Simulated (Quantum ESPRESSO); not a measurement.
# K2MnF4: which magnetic order is lowest, part 2 of 3

Wanted: the moments of K2MnF4 and the energy of each order that was tried.

Quantum ESPRESSO 7.5; PBE with U = 4 eV on Mn d (ortho-atomic projectors); plane waves with GBRV 1.5 PBE potentials, no spin-orbit coupling.

So far, absolute magnetization (μB): step 2 (run 1 (ferro +)) 5.01.

**3. Run 2 (antiferro q=(0,1/2,0) +−)**

This order needs a doubled cell of 14 atoms. The wavevector q is in fractions of the reciprocal vectors of the crystal's primitive cell, as the cells of these inputs are built from it; moments change sign between cells as cos(2π q·R).

pw.in reads:

```
&CONTROL
  calculation = 'scf'
  prefix = 'pwscf'
  outdir = './tmp'
  pseudo_dir = './pseudo'
  disk_io = 'nowf'
/
&SYSTEM
  ibrav = 0
  celldm(1) = 8
  nat = 14
  ntyp = 4
  ecutwfc = 40
  ecutrho = 280
  nbnd = 79
  occupations = 'smearing'
  smearing = 'fd'
  degauss = 0.00367493
  nspin = 2
  starting_magnetization(1) = 0
  starting_magnetization(2) = 0.3
  starting_magnetization(3) = -0.3
  starting_magnetization(4) = 0
/
&ELECTRONS
  conv_thr = 2.8d-08
  electron_maxstep = 150
  mixing_beta = 0.3
/
ATOMIC_SPECIES
K      39.0983 k_pbe_v1.4.uspp.F.UPF
Mn1    54.9380 mn_pbe_v1.5.uspp.F.UPF
Mn2    54.9380 mn_pbe_v1.5.uspp.F.UPF
F      18.9984 f_pbe_v1.4.uspp.F.UPF
CELL_PARAMETERS alat
  -0.4906821495476    0.4906821495476    1.5596415542284
   0.9813642990952   -0.9813642990952    3.1192831084568
   0.4906821495476    0.4906821495476   -1.5596415542284
ATOMIC_POSITIONS crystal
K       0.3545995600    0.1772997800    0.0000000000
K       0.3545995600    0.6772997800    0.0000000000
K       0.6454004400    0.3227002200    0.0000000000
K       0.6454004400    0.8227002200    0.0000000000
Mn1     0.0000000000    0.0000000000    0.0000000000
Mn2     0.0000000000    0.5000000000    0.0000000000
F       0.1597634600    0.0798817300    0.0000000000
F       0.1597634600    0.5798817300    0.0000000000
F       0.8402365400    0.4201182700    0.0000000000
F       0.8402365400    0.9201182700    0.0000000000
F       0.5000000000    0.0000000000    0.5000000000
F       0.5000000000    0.5000000000    0.5000000000
F       0.0000000000    0.2500000000    0.5000000000
F       0.0000000000    0.7500000000    0.5000000000
K_POINTS automatic
8 4 8 0 0 0
HUBBARD {ortho-atomic}
U Mn1-3d 4.0000
U Mn2-3d 4.0000
```

Launch:

```bash
$ OMP_NUM_THREADS=1 mpirun -n 4 pw.x -nk 4 -in pw.in > pw.out
```

Log:

```text
[banner, memory and clock lines left out]
Program PWSCF v.7.5 starts

     Message from routine setup:
     using ibrav=0 with symmetry is DISCOURAGED, use correct ibrav instead

     bravais-lattice index     =            0
     lattice parameter (alat)  =       8.0000  a.u.
     unit-cell volume          =    1538.1025 (a.u.)^3
     number of atoms/cell      =           14
     number of atomic types    =            4
     number of electrons       =       122.00
     number of Kohn-Sham states=           79
     kinetic-energy cutoff     =      40.0000  Ry
     charge density cutoff     =     280.0000  Ry
     scf convergence threshold =      2.8E-08
     mixing beta               =       0.3000
     number of iterations used =            8  plain     mixing
     Exchange-correlation=  SLA  PW   PBX  PBC
                           (   1   4   3   4   0   0   0)
     Hubbard projectors: ortho-atomic
     Hubbard parameters of DFT+U (Dudarev formulation) in eV:
     U(Mn1-3d) =  4.0000
     U(Mn2-3d) =  4.0000

     Internal variables: lda_plus_u =T, lda_plus_u_kind = 0

     Internal variables: orbital_resolved =F, hub_pot_fix =F, apply_U = F

     celldm(1)=   8.000000  celldm(2)=   0.000000  celldm(3)=   0.000000
     celldm(4)=   0.000000  celldm(5)=   0.000000  celldm(6)=   0.000000

     crystal axes: (cart. coord. in units of alat)
               a(1) = (  -0.490682   0.490682   1.559642 )
               a(2) = (   0.981364  -0.981364   3.119283 )
               a(3) = (   0.490682   0.490682  -1.559642 )

     reciprocal axes: (cart. coord. in units 2 pi/alat)
               b(1) = ( -0.000000  1.018990  0.320586 )
               b(2) = (  0.509495 -0.000000  0.160293 )
               b(3) = (  1.018990  1.018990  0.000000 )

     PseudoPot. # 1 for K  read from file:
     k_pbe_v1.4.uspp.F.UPF
     Pseudo is Ultrasoft + core correction, Zval =  9.0

     PseudoPot. # 2 for Mn read from file:
     mn_pbe_v1.5.uspp.F.UPF
     Pseudo is Ultrasoft + core correction, Zval = 15.0

     PseudoPot. # 3 for Mn read from file:
     mn_pbe_v1.5.uspp.F.UPF
     Pseudo is Ultrasoft + core correction, Zval = 15.0

     PseudoPot. # 4 for F  read from file:
     f_pbe_v1.4.uspp.F.UPF
     Pseudo is Ultrasoft, Zval =  7.0

     atomic species   valence    mass     pseudopotential
     K                 9.00    39.09830     K ( 1.00)
     Mn1              15.00    54.93800     Mn( 1.00)
     Mn2              15.00    54.93800     Mn( 1.00)
     F                 7.00    18.99840     F ( 1.00)

     Starting magnetic structure
     atomic species   magnetization
     K               0.000
     Mn1             0.300
     Mn2            -0.300
     F               0.000

      4 Sym. Ops., with inversion, found

   Cartesian axes

     site n.     atom                  positions (alat units)
         1        K      tau(   1) = (  -0.0000000   0.0000000   1.1060964  )
         2        K      tau(   2) = (   0.4906821  -0.4906821   2.6657380  )
         3        K      tau(   3) = (  -0.0000000   0.0000000   2.0131867  )
         4        K      tau(   4) = (   0.4906821  -0.4906821   3.5728282  )
         5        Mn1    tau(   5) = (   0.0000000   0.0000000   0.0000000  )
         6        Mn2    tau(   6) = (   0.4906821  -0.4906821   1.5596416  )
         7        F      tau(   7) = (  -0.0000000   0.0000000   0.4983475  )
         8        F      tau(   8) = (   0.4906821  -0.4906821   2.0579890  )
         9        F      tau(   9) = (   0.0000000  -0.0000000   2.6209356  )
        10        F      tau(  10) = (   0.4906821  -0.4906821   4.1805772  )
        11        F      tau(  11) = (   0.0000000   0.4906821   0.0000000  )
        12        F      tau(  12) = (   0.4906821   0.0000000   1.5596416  )
        13        F      tau(  13) = (   0.4906821   0.0000000   0.0000000  )
        14        F      tau(  14) = (   0.9813643  -0.4906821   1.5596416  )

     number of k points=    78  Fermi-Dirac smearing, width (Ry)=  0.0037
                       cart. coord. in units 2pi/alat
        k(    1) = (   0.0000000   0.0000000   0.0000000), wk =   0.0039062
        k(    2) = (   0.1273737   0.1273737   0.0000000), wk =   0.0156250
        k(    3) = (   0.2547474   0.2547474   0.0000000), wk =   0.0156250
        k(    4) = (   0.3821211   0.3821211   0.0000000), wk =   0.0156250
        k(    5) = (  -0.5094948  -0.5094948   0.0000000), wk =   0.0078125
        [... 73 further k-points ...]

     Dense  grid:   121705 G-vectors     FFT dimensions: (  75, 150,  75)

     Smooth grid:    52629 G-vectors     FFT dimensions: (  60, 120,  60)

     Check: negative core charge=   -0.000019
     Generating pointlists ...
     new r_m :   0.2507 (alat units)  2.0056 (a.u.) for type    1
     new r_m :   0.2024 (alat units)  1.6193 (a.u.) for type    2
     new r_m :   0.2024 (alat units)  1.6193 (a.u.) for type    3
     new r_m :   0.2024 (alat units)  1.6193 (a.u.) for type    4

     Initial potential from superposition of free atoms

     starting charge     118.9862, renormalised to     122.0000

     STARTING HUBBARD OCCUPATIONS:

     =================== HUBBARD OCCUPATIONS ===================
     ------------------------ ATOM    5 ------------------------
     Tr[ns(  5)] (up, down, total) =   5.00000  0.00000  5.00000
     Atomic magnetic moment for atom   5 =   5.00000
     [... lines left out ...]
     ------------------------ ATOM    6 ------------------------
     Tr[ns(  6)] (up, down, total) =   0.00000  5.00000  5.00000
     Atomic magnetic moment for atom   6 =  -5.00000
     [... lines left out ...]
     Number of occupied Hubbard levels =   10.0000

     Atomic wfc used for Hubbard projectors are orthogonalized

     Starting wfcs are   90 randomized atomic wfcs

     Self-consistent Calculation

     iteration #  1     ecut=    40.00 Ry     beta= 0.30
     Davidson diagonalization with overlap
     ethr =  1.00E-02,  avg # of iterations =  8.3

     =================== HUBBARD OCCUPATIONS ===================
     ------------------------ ATOM    5 ------------------------
     Tr[ns(  5)] (up, down, total) =   4.95582  0.14817  5.10399
     Atomic magnetic moment for atom   5 =   4.80765
     [... lines left out ...]
     ------------------------ ATOM    6 ------------------------
     Tr[ns(  6)] (up, down, total) =   0.14818  4.95575  5.10393
     Atomic magnetic moment for atom   6 =  -4.80758
     [... lines left out ...]
     Number of occupied Hubbard levels =   10.2079

     Threshold (ethr) on eigenvalues was too large:
     Diagonalizing with lowered threshold

     Davidson diagonalization with overlap
     ethr =  9.18E-04,  avg # of iterations =  2.2

     total energy              =   -1040.51277487 Ry
     estimated scf accuracy    <       1.13842041 Ry

     total magnetization       =    -0.00 Bohr mag/cell
     absolute magnetization    =     9.86 Bohr mag/cell

     iteration #  2     ecut=    40.00 Ry     beta= 0.30
     Davidson diagonalization with overlap
     ethr =  9.33E-04,  avg # of iterations =  2.0

     total energy              =   -1040.62151269 Ry
     estimated scf accuracy    <       0.15582165 Ry

     total magnetization       =    -0.00 Bohr mag/cell
     absolute magnetization    =     9.86 Bohr mag/cell

     [... further iterations left out ...]

     iteration # 12     ecut=    40.00 Ry     beta= 0.30
     Davidson diagonalization with overlap
     ethr =  3.64E-11,  avg # of iterations =  3.4

     negative rho (up, down):  4.117E-04 4.117E-04

     total energy              =   -1040.65331883 Ry
     estimated scf accuracy    <       0.00000006 Ry

     total magnetization       =     0.00 Bohr mag/cell
     absolute magnetization    =     9.89 Bohr mag/cell

     iteration # 13     ecut=    40.00 Ry     beta= 0.30
     Davidson diagonalization with overlap
     ethr =  3.64E-11,  avg # of iterations =  2.0

     negative rho (up, down):  4.115E-04 4.115E-04

     Magnetic moment per site  (integrated on atomic sphere of radius R)
     atom   1 (R=0.251)  charge=  7.3153  magn=  0.0006
     atom   2 (R=0.251)  charge=  7.3153  magn= -0.0006
     atom   3 (R=0.251)  charge=  7.3153  magn= -0.0006
     atom   4 (R=0.251)  charge=  7.3153  magn=  0.0006
     atom   5 (R=0.202)  charge= 12.3054  magn=  4.1919
     atom   6 (R=0.202)  charge= 12.3054  magn= -4.1919
     atom   7 (R=0.202)  charge=  6.6322  magn=  0.0294
     atom   8 (R=0.202)  charge=  6.6322  magn= -0.0294
     atom   9 (R=0.202)  charge=  6.6322  magn= -0.0294
     atom  10 (R=0.202)  charge=  6.6322  magn=  0.0294
     atom  11 (R=0.202)  charge=  6.6774  magn=  0.0554
     atom  12 (R=0.202)  charge=  6.6774  magn= -0.0554
     atom  13 (R=0.202)  charge=  6.6770  magn= -0.0000
     atom  14 (R=0.202)  charge=  6.6770  magn= -0.0000

     End of self-consistent calculation

     =================== HUBBARD OCCUPATIONS ===================
     ------------------------ ATOM    5 ------------------------
     Tr[ns(  5)] (up, down, total) =   4.98587  0.22988  5.21575
     Atomic magnetic moment for atom   5 =   4.75598
     [... lines left out ...]
     ------------------------ ATOM    6 ------------------------
     Tr[ns(  6)] (up, down, total) =   0.22988  4.98587  5.21575
     Atomic magnetic moment for atom   6 =  -4.75598
     [... lines left out ...]
     Number of occupied Hubbard levels =   10.4315

     Number of k-points >= 100: set verbosity='high' to print the bands.

     the Fermi energy is     6.8144 ev

!    total energy              =   -1040.65331888 Ry
     estimated scf accuracy    <          2.1E-09 Ry
     smearing contrib. (-TS)   =      -0.00000000 Ry
     internal energy E=F+TS    =   -1040.65331888 Ry

     The total energy is F=E-TS. E is the sum of the following terms:
     one-electron contribution =    -691.04455561 Ry
     hartree contribution      =     399.68568892 Ry
     xc contribution           =    -165.57669465 Ry
     ewald contribution        =    -583.78541964 Ry
     Hubbard energy            =       0.06766210 Ry

     total magnetization       =    -0.00 Bohr mag/cell
     absolute magnetization    =     9.89 Bohr mag/cell

     convergence has been achieved in  13 iterations
```

Run time: 22 min. Hardware: 4 MPI ranks of Arm Neoverse V2, shared host; peak memory 2.9 GiB; 90 min of CPU time.

Spin moment in the atom's sphere by atom:

| atom | spin moment in the atom's sphere (μB) |
| --- | --- |
| K1 | 0.00 |
| K2 | 0.00 |
| K3 | 0.00 |
| K4 | 0.00 |
| Mn5 | 4.19 |
| Mn6 | -4.19 |
| F7 | 0.03 |
| F8 | -0.03 |
| F9 | -0.03 |
| F10 | 0.03 |
| F11 | 0.06 |
| F12 | -0.06 |
| F13 | 0.00 |
| F14 | 0.00 |

Numbers from this step:

- smearing term TS: 1.19e-15 eV
- magnetization: 0 μB
- absolute magnetization: 9.894 μB
- final state: antiferromagnetic

Spin density in the ab plane at fractional z = 0.000, with atoms of K and Mn and F within 0.2 Å of it.

Ten even steps from '0' (-5.9 e/Å³) to '9' (6.1 e/Å³), each cell a mean:
```
87554444444444444456
55554444444444444445
44444444444444444444
44444444444444444444
44444444444444444444
44444444444444444444
44444444444444444444
44444444444444444444
44444444444444444444
44444444444444444444
44444444444444444433
03444444444444444420
12444444444444444443
44444444444444444444
44444444444444444444
44444444444444444444
44444444444444444444
44444444444444444444
44444444444444444444
44444444444444444444
44444444444444444444
44444444444444445554
54444444444444445565
86544444444444444579
```
Columns run along a (7.2 Å), rows up along b (14.5 Å). Atoms in or near the plane, at fractional coordinates: K at (0.35, 0.18), K at (0.35, 0.68), K at (0.65, 0.32), K at (0.65, 0.82), Mn at (0.00, 0.00), Mn at (0.00, 0.50), F at (0.16, 0.08), F at (0.16, 0.58), F at (0.84, 0.42), F at (0.84, 0.92).

Valence density in the ab plane at fractional z = 0.000, with atoms of K and Mn and F within 0.2 Å of it. It is the smooth field of the valence electrons, not physical close to the nuclei.

Ten steps, logarithmic in the rise over the least value, from '_' (0 e/Å³) to '@' (17 e/Å³), each cell a mean:
```
@@@@**::......____________::==**++--==%%
--++==::..________......__..--##@@%%++::
........________..::==++==::..--**%%##==
::________________::++******==::..------
____________________::++******++::______
______::----::..______..--++++++--..____
______::++****++--________....::....____
....__..--********==..________________..
--++++--..::++****++--..______________..
--**%%%%**::..::--==--..________..::....
==--**%%%%++::__________________::==##**
@@##----====::..__________..::....==%%@@
@@@@**::......____________::==**++--==%%
==++==::..________......__..--##@@%%++::
........________..--==++==::..--**%%##==
::________________::++******==::..------
____________________::++******++::______
______::----::..______..--++++++--..____
______::++****++--________....::....____
....__..--++******==..________________..
--++++--..::++****++--..______________..
--**%%%%**::..::--==--..________..::....
==--**%%%%++::__________________::==##**
@@##----====::..__________..::....==%%@@
```
Columns run along a (7.2 Å), rows up along b (14.5 Å). Atoms in or near the plane, at fractional coordinates: K at (0.35, 0.18), K at (0.35, 0.68), K at (0.65, 0.32), K at (0.65, 0.82), Mn at (0.00, 0.00), Mn at (0.00, 0.50), F at (0.16, 0.08), F at (0.16, 0.58), F at (0.84, 0.42), F at (0.84, 0.92).

(Part 2 of 3 ends here.)

[Logs and program files are shortened in this print: banners, set-up blocks, solver, clock and traceback lines can be left out without a mark of their own.]

[Logs are printed without paths, hosts, clocks, repeated set-up lines and the standing remarks that a program may print on its own settings, such as how far it seeks lower states.]

[Hosts, paths, dates, database ids (printed as entryN), source tags and the programs' standing remarks are cut or masked in the printed files.]

[Where a cell is said to come from a database of computed structures, the database is the Materials Project.]
